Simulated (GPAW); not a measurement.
# Optical spectrum of NaI, level by level

Settings are changed, step by step, from a base run on NaI.

Main program and level: GPAW 26.7.0; DFT, LDA, plane-wave PAW (GPAW data sets), scalar-relativistic, RPA, optical limit.

## (1) The starting structure

The structure is cubic, space group Fm-3m (No. 225). Conventional cell: a = 6.473 Å, b = 6.473 Å, c = 6.473 Å, α = 90.00°, β = 90.00°, γ = 90.00°. Nearest to I lie 6 Na at 3.24 Å. Na has 6 I at 3.24 Å nearest. Farther neighbours and most contacts between anions are not listed.

Structure file:

```
I Na
1.0
     0.00000    3.23640    3.23640
     3.23640    0.00000    3.23640
     3.23640    3.23640    0.00000
I Na
1 1
Cartesian
  3.2364 3.2364 3.2364
  0.0000 0.0000 0.0000
```

## (2) Ground state

First the ground state: is it a metal or has it a gap?

This step: DFT, LDA, plane-wave PAW (GPAW data sets), scalar-relativistic, ground state (GPAW 26.7.0).

gs.py

```python
from ase import Atoms
from ase.dft.bandgap import bandgap
from gpaw import GPAW, PW, FermiDirac

atoms = Atoms(['I', 'Na'],
              cell=[[0.000000000000, 3.236400000000, 3.236400000000],
                    [3.236400000000, 0.000000000000, 3.236400000000],
                    [3.236400000000, 3.236400000000, 0.000000000000]],
              scaled_positions=[[0.500000000000, 0.500000000000, 0.500000000000],
                                [0.000000000000, 0.000000000000, 0.000000000000]],
              pbc=[True, True, True])
atoms.calc = GPAW(mode=PW(450), xc='LDA', kpts={'size': (6, 6, 6), 'gamma': True},
                  occupations=FermiDirac(0.05), maxiter=150, txt='gs.txt')
print('energy (eV)', atoms.get_potential_energy())
print('Fermi level (eV)', atoms.calc.get_fermi_level())
print('valence electrons', atoms.calc.get_number_of_electrons())
print('gap (eV)', bandgap(atoms.calc, output=None)[0])
print('direct gap (eV)', bandgap(atoms.calc, direct=True, output=None)[0])
atoms.calc.write('gs.gpw')
```

Started as:

```console
OMP_NUM_THREADS=1 python gs.py
```

Numbers of over 12 decimals in the logs are rounded to 6 here.

The program printed:

```text
__  _  _
 | _ |_)|_||  |
 |__||  | ||/\| - 26.7.0

Versions:
  Python: 3.12.14
  ASE:    3.29.0
  Numpy:  2.5.5
  Scipy:  1.18.1
  Libxc:  7.0.0

Input parameters:
  mode=PW(ecut=450.000000),
  kpts=MonkhorstPack(size=(6, 6, 6), gamma=True),
  maxiter=150,
  occupations=Occupations(name='fermi-dirac', width=0.05, fixmagmom=False),
  xc=XC(name='LDA')

Diagonalizing LCAO Hamiltonian
Converting LCAO to pw mode

[...]
|          1 |       -21.962 |     2.000 |
|          2 |       -21.962 |     2.000 |
[...]
|          9 |        11.857 |     0.000 |
|         10 |        11.857 |     0.000 |

Gap: 3.345 eV
Transition (v -> c):
  (s=0, k=0, n=6, [0.00, 0.00, 0.00]) -> (s=0, k=0, n=7, [0.00, 0.00, 0.00])
No difference between direct/indirect transitions

--- standard output ---
energy (eV) -5.994049
Fermi level (eV) 2.009556
valence electrons 14.0
gap (eV) 3.344700
direct gap (eV) 3.344700
[key lines of the parts left out:]
Converged in 7 steps
Free energy:      -5.994049
dipole moment: (-6.095235, -6.095235, -6.095235)  # |e|*Ang
```

Wall time 5.5 s (1 thread of Arm Neoverse V1, shared host); peak memory 0.13 GiB.

Read-outs, printed or worked out from the files:

```
energy                 : -5.994 eV
Fermi energy           : 2.010 eV
gap on the k-mesh      : 3.345 eV
direct gap on the mesh : 3.345 eV
electrons              : 14
```

There is a gap, 3.34 eV on this mesh (points off the mesh can give less), so no carriers' term is needed.

## (3) Bands for the response

At the fixed density, many empty bands are solved on the mesh of the response, since the spectrum sums over them.

This step: DFT, LDA, plane-wave PAW (GPAW data sets), scalar-relativistic, bands at fixed density (GPAW 26.7.0).

nscf.py

```python
from ase.dft.bandgap import bandgap
from gpaw import GPAW, FermiDirac

calc = GPAW('gs.gpw').fixed_density(kpts={'size': (16, 16, 16), 'gamma': True}, nbands=47, convergence={'bands': 41},
                                    occupations=FermiDirac(0.001), txt='nscf.txt')
print('gap (eV)', bandgap(calc, output=None)[0])
print('direct gap (eV)', bandgap(calc, direct=True, output=None)[0])
print('top band over the Fermi level (eV)', min(calc.get_eigenvalues(kpt=k)[40] for k in range(len(calc.get_ibz_k_points()))) - calc.get_fermi_level())
calc.write('full.gpw', mode='all')
```

Started as:

```console
OMP_NUM_THREADS=1 python nscf.py
```

The program printed:

```text
Diagonalizing LCAO Hamiltonian
Converting LCAO to pw mode
convergence criteria:
- Maximum integral of absolute [eigenst]ate change: 4e-08 eV^2 / valence electron
maximum number of iterations: 150

SCF iterations
|iter     |      energy | eigst |  dens |
|iter:   1||             | +3.76 |       |
|iter:   2||             | +2.38 |       |
|iter:   3||             | +1.38 |       |
[...]
|iter:  12||             | -6.74 |       |
|iter:  13||             | -7.33 |       |
|iter:  14||             | -7.82c|       |
SCF steps: 14
  __  _  _
 | _ |_)|_||  |
 |__||  | ||/\| - 26.7.0

Versions:
  Python: 3.12.14
  ASE:    3.29.0
  Numpy:  2.5.5
  Scipy:  1.18.1
  Libxc:  7.0.0

Input parameters:
  mode=PW(ecut=450.000000),
  convergence={'bands': 41},
  gpts=array([24, 24, 24]),
  kpts=MonkhorstPack(size=(16, 16, 16), gamma=True),
  maxiter=150,
  nbands=47,
  occupations=Occupations(name='fermi-dirac', width=0.001, fixmagmom=False),
  parallel={},
  xc=XC(name='LDA')

--- standard output ---
gap (eV) 3.344700
direct gap (eV) 3.344700
top band over the Fermi level (eV) 30.764928
```

Run time: 4.4 min. Hardware: 1 thread; peak memory 0.34 GiB.

## (4) Dielectric function, RPA

Transitions between filled and empty bands, summed over the zone, give the optical response, so mesh, band count and broadening shape it.

The induced potential is part of this response.

This step: DFT, LDA, plane-wave PAW (GPAW data sets), scalar-relativistic, RPA, optical limit (GPAW 26.7.0).

df.py

```python
from gpaw.response.df import DielectricFunction

df = DielectricFunction('full.gpw', frequencies={'type': 'nonlinear', 'domega0': 0.03, 'omega2': 8},
                        ecut=50,
                        eta=0.1,
                        nbands=41,
                        txt='df.txt')
for direction in ['x']:
    df.get_dielectric_function(xc='RPA', direction=direction, filename=f'df_{direction}.csv')
```

Started as:

```console
OMP_NUM_THREADS=1 python df.py
```

The program printed:

```text
Using integrator: PointIntegrator
NonLinearFrequencyDescriptor(from 0.000 to 58.501 eV, 485 points)
Nonperiodic BCs:  [False False False]
Using integrator: PointIntegrator
NonLinearFrequencyDescriptor(from 0.000 to 58.501 eV, 485 points)
Nonperiodic BCs:  [False False False]

Calculating chi0 body with:
    Ground state adapter containing:
    Number of spins: 1
    Number of kpoints: 4096
    Number of irreducible kpoints: 145
    Number of completely occupied states: 7
    Number of partially occupied states: 7

    Linear response parametrization:
    q_c: [0.0, 0.0, 0.0]
[...]
Calculating chi0 optical extensions with:
    Ground state adapter containing:
    Number of spins: 1
    Number of kpoints: 4096
    Number of irreducible kpoints: 145
    Number of completely occupied states: 7
    Number of partially occupied states: 7

    Linear response parametrization:
    Number of frequency points: 485
    Planewave cutoff: 50.0
    Number of bands: 41
    Number of planewaves: 59
    Broadening (eta): 0.1
Integrating chi0 head and wings.

Symmetries of q_c:
    Direct symmetries (Uq -> q): 48
    Indirect symmetries (TUq -> q): 0
In total 48 allowed symmetries.

145 groups of equivalent kpoints. 96.4599609375% reduction.

Integral kind: spectral function wings
```

Elapsed: 30 s, on 1 thread; peak memory 0.29 GiB.

Numbers from this step:

| Quantity | Value |
| --- | --- |
| electronic dielectric constant ε∞, mean over x, y and z (by symmetry where fewer were run) | 3.191 |
| main peak of Im epsilon, first axis | 5.940 eV |
| centre of weight of the strongest loss peak in the window | 13.54 eV |

The Im ε, E ∥ x has structure finer than the step of the table below, so its rows give means over 0.5 eV, whole bins alone (the curve runs from 0 to 19.9 eV). Peaks (eV: height): 5.92: 5.67, 7.44: 3.72.

Values under the direct gap are tails of Lorentzian lines. Table of Im ε, E ∥ x by photon energy; means over each step:

```
photon energy (eV)  Im ε, E ∥ x
               0.5      0.00517
               1.0       0.0109
               1.5       0.0179
               2.0       0.0276
               2.5       0.0437
               3.0       0.0871
               3.5        0.407
               4.0        0.798
               4.5         1.16
               5.0         2.21
               5.5         4.49
               6.0         5.04
               6.5         3.47
               7.0         3.18
               7.5         3.52
               8.0         3.22
               8.5         3.32
               9.0         2.91
               9.5         2.19
              10.0         1.89
              10.5         1.61
              11.0         1.17
              11.5        0.872
              12.0        0.787
              12.5        0.622
              13.0        0.586
              13.5        0.530
              14.0        0.533
              14.5        0.438
              15.0        0.559
              15.5        0.566
              16.0        0.542
              16.5        0.492
              17.0        0.444
              17.5        0.439
              18.0        0.403
              18.5        0.362
              19.0        0.301
              19.5        0.277
```

## (5) Tetrahedron sum

Tetrahedron integration interpolates energies linearly between mesh points.

df.py: that of step 4 with these lines changed.

```diff
@@ -6,2 +6,3 @@
                         nbands=41,
+                        integrationmode='tetrahedron integration',
                         txt='df.txt')
```

Started as:

```console
OMP_NUM_THREADS=1 python df.py
```

The program printed:

```text
Using integrator: TetrahedronIntegrator
NonLinearFrequencyDescriptor(from 0.000 to 58.501 eV, 485 points)
Nonperiodic BCs:  [False False False]
Using integrator: TetrahedronIntegrator
NonLinearFrequencyDescriptor(from 0.000 to 58.501 eV, 485 points)
Nonperiodic BCs:  [False False False]

Calculating chi0 body with:
    Ground state adapter containing:
    Number of spins: 1
    Number of kpoints: 4096
    Number of irreducible kpoints: 145
    Number of completely occupied states: 7
    Number of partially occupied states: 7

    Linear response parametrization:
[...]
Calculating chi0 optical extensions with:
    Ground state adapter containing:
    Number of spins: 1
    Number of kpoints: 4096
    Number of irreducible kpoints: 145
    Number of completely occupied states: 7
    Number of partially occupied states: 7

    Linear response parametrization:
    Number of frequency points: 485
    Planewave cutoff: 50.0
    Number of bands: 41
    Number of planewaves: 59
    Broadening (eta): 0.1
Integrating chi0 head and wings.

Symmetries of q_c:
    Direct symmetries (Uq -> q): 48
    Indirect symmetries (TUq -> q): 0
In total 48 allowed symmetries.

145 groups of equivalent kpoints. 96.4599609375% reduction.
```

Run time: 34 s. Hardware: 1 thread; peak memory 0.3 GiB.

This step gave:

- electronic dielectric constant ε∞, mean over x, y and z (by symmetry where fewer were run): 3.187
- main peak of Im epsilon, first axis: 5.888 eV
- centre of weight of the strongest loss peak in the window: 13.68 eV

The tetrahedron sum gives smoother curves; where it departs from the point sum, at least one of the two isn't converged on this mesh.

The Im ε has structure finer than the step of the table below, so its rows give means over 0.5 eV, whole bins alone (the curve runs from 0 to 19.9 eV). Peaks (eV: height): base run 5.92: 5.67, 7.44: 3.72; tetrahedron sum 5.87: 5.57, 7.44: 3.74.

The runs together. Table of Im ε by photon energy; means over each step:

```
photon energy (eV)  base run  tetrahedron sum
               0.5   0.00517          0.00509
               1.0    0.0109           0.0107
               1.5    0.0179           0.0176
               2.0    0.0276           0.0270
               2.5    0.0437           0.0421
               3.0    0.0871           0.0779
               3.5     0.407            0.352
               4.0     0.798            0.798
               4.5      1.16             1.15
               5.0      2.21             2.09
               5.5      4.49             4.48
               6.0      5.04             5.20
               6.5      3.47             3.44
               7.0      3.18             3.18
               7.5      3.52             3.51
               8.0      3.22             3.29
               8.5      3.32             3.25
               9.0      2.91             2.92
               9.5      2.19             2.24
              10.0      1.89             1.91
              10.5      1.61             1.66
              11.0      1.17             1.14
              11.5     0.872            0.887
              12.0     0.787            0.752
              12.5     0.622            0.669
              13.0     0.586            0.560
              13.5     0.530            0.529
              14.0     0.533            0.541
              14.5     0.438            0.464
              15.0     0.559            0.538
              15.5     0.566            0.569
              16.0     0.542            0.551
              16.5     0.492            0.491
              17.0     0.444            0.436
              17.5     0.439            0.436
              18.0     0.403            0.413
              18.5     0.362            0.363
              19.0     0.301            0.310
              19.5     0.277            0.269
```

ε∞ stays at 3.19, the main peak goes from 5.94 to 5.89 eV and the centre of weight of the strongest loss peak goes from 13.5 to 13.7 eV, at about the same cost with the bands' step included (this step alone took 34 s, against 30 s).

## (6) Broadening, 0.3 eV

The broadening is typed; it stands in for lifetimes and for the finite mesh, and it sets peak heights.

df.py: that of step 5 with these lines changed.

```diff
@@ -4,5 +4,4 @@
                         ecut=50,
-                        eta=0.1,
+                        eta=0.3,
                         nbands=41,
-                        integrationmode='tetrahedron integration',
                         txt='df.txt')
```

Started as:

```console
OMP_NUM_THREADS=1 python df.py
```

The program printed:

```text
Using integrator: PointIntegrator
NonLinearFrequencyDescriptor(from 0.000 to 58.501 eV, 485 points)
Nonperiodic BCs:  [False False False]
Using integrator: PointIntegrator
NonLinearFrequencyDescriptor(from 0.000 to 58.501 eV, 485 points)
Nonperiodic BCs:  [False False False]

Calculating chi0 body with:
    Ground state adapter containing:
    Number of spins: 1
    Number of kpoints: 4096
    Number of irreducible kpoints: 145
    Number of completely occupied states: 7
    Number of partially occupied states: 7

    Linear response parametrization:
    q_c: [0.0, 0.0, 0.0]
[...]
Calculating chi0 optical extensions with:
    Ground state adapter containing:
    Number of spins: 1
    Number of kpoints: 4096
    Number of irreducible kpoints: 145
    Number of completely occupied states: 7
    Number of partially occupied states: 7

    Linear response parametrization:
    Number of frequency points: 485
    Planewave cutoff: 50.0
    Number of bands: 41
    Number of planewaves: 59
    Broadening (eta): 0.3
Integrating chi0 head and wings.

Symmetries of q_c:
    Direct symmetries (Uq -> q): 48
    Indirect symmetries (TUq -> q): 0
In total 48 allowed symmetries.

145 groups of equivalent kpoints. 96.4599609375% reduction.

Integral kind: spectral function wings
```

Elapsed: 29 s, on 1 thread; peak memory 0.29 GiB.

Read-outs, printed or worked out from the files:

* main peak of Im epsilon, first axis: 5.895 eV
* centre of weight of the strongest loss peak in the window: 14.04 eV

The Im ε has structure finer than the step of the table below, so its rows give means over 0.5 eV, whole bins alone (the curve runs from 0 to 19.9 eV). Peaks (eV: height): base run 5.92: 5.67, 7.44: 3.72; broadening, 0.3 eV 5.92: 4.42.

The runs together. Im ε against photon energy; means over each step:

```
photon energy (eV)  base run  broadening, 0.3 eV
               0.5   0.00517              0.0154
               1.0    0.0109              0.0324
               1.5    0.0179              0.0533
               2.0    0.0276              0.0819
               2.5    0.0437               0.128
               3.0    0.0871               0.231
               3.5     0.407               0.516
               4.0     0.798               0.896
               4.5      1.16                1.35
               5.0      2.21                2.32
               5.5      4.49                3.82
               6.0      5.04                4.27
               6.5      3.47                3.47
               7.0      3.18                3.17
               7.5      3.52                3.27
               8.0      3.22                3.14
               8.5      3.32                3.06
               9.0      2.91                2.72
               9.5      2.19                2.22
              10.0      1.89                1.87
              10.5      1.61                1.57
              11.0      1.17                1.21
              11.5     0.872               0.955
              12.0     0.787               0.813
              12.5     0.622               0.685
              13.0     0.586               0.621
              13.5     0.530               0.569
              14.0     0.533               0.545
              14.5     0.438               0.499
              15.0     0.559               0.549
              15.5     0.566               0.559
              16.0     0.542               0.534
              16.5     0.492               0.493
              17.0     0.444               0.453
              17.5     0.439               0.436
              18.0     0.403               0.406
              18.5     0.362               0.365
              19.0     0.301               0.319
              19.5     0.277               0.293
```

ε∞ stays at 3.19, the main peak goes from 5.94 to 5.89 eV and the centre of weight of the strongest loss peak goes from 13.5 to 14.0 eV, at about the same cost with the bands' step included (this step alone took 29 s, against 30 s).

(Continued in part 2 of 2.)

[Machine, clock and banner lines and Python warnings are left out of the logs.]

[Logs are printed without paths, hosts, clocks, repeated set-up lines and the standing remarks that a program may print on its own settings, such as how far it seeks lower states.]

[Hosts, paths, dates, database ids (printed as entryN), source tags and the programs' standing remarks are cut or masked in the printed files.]
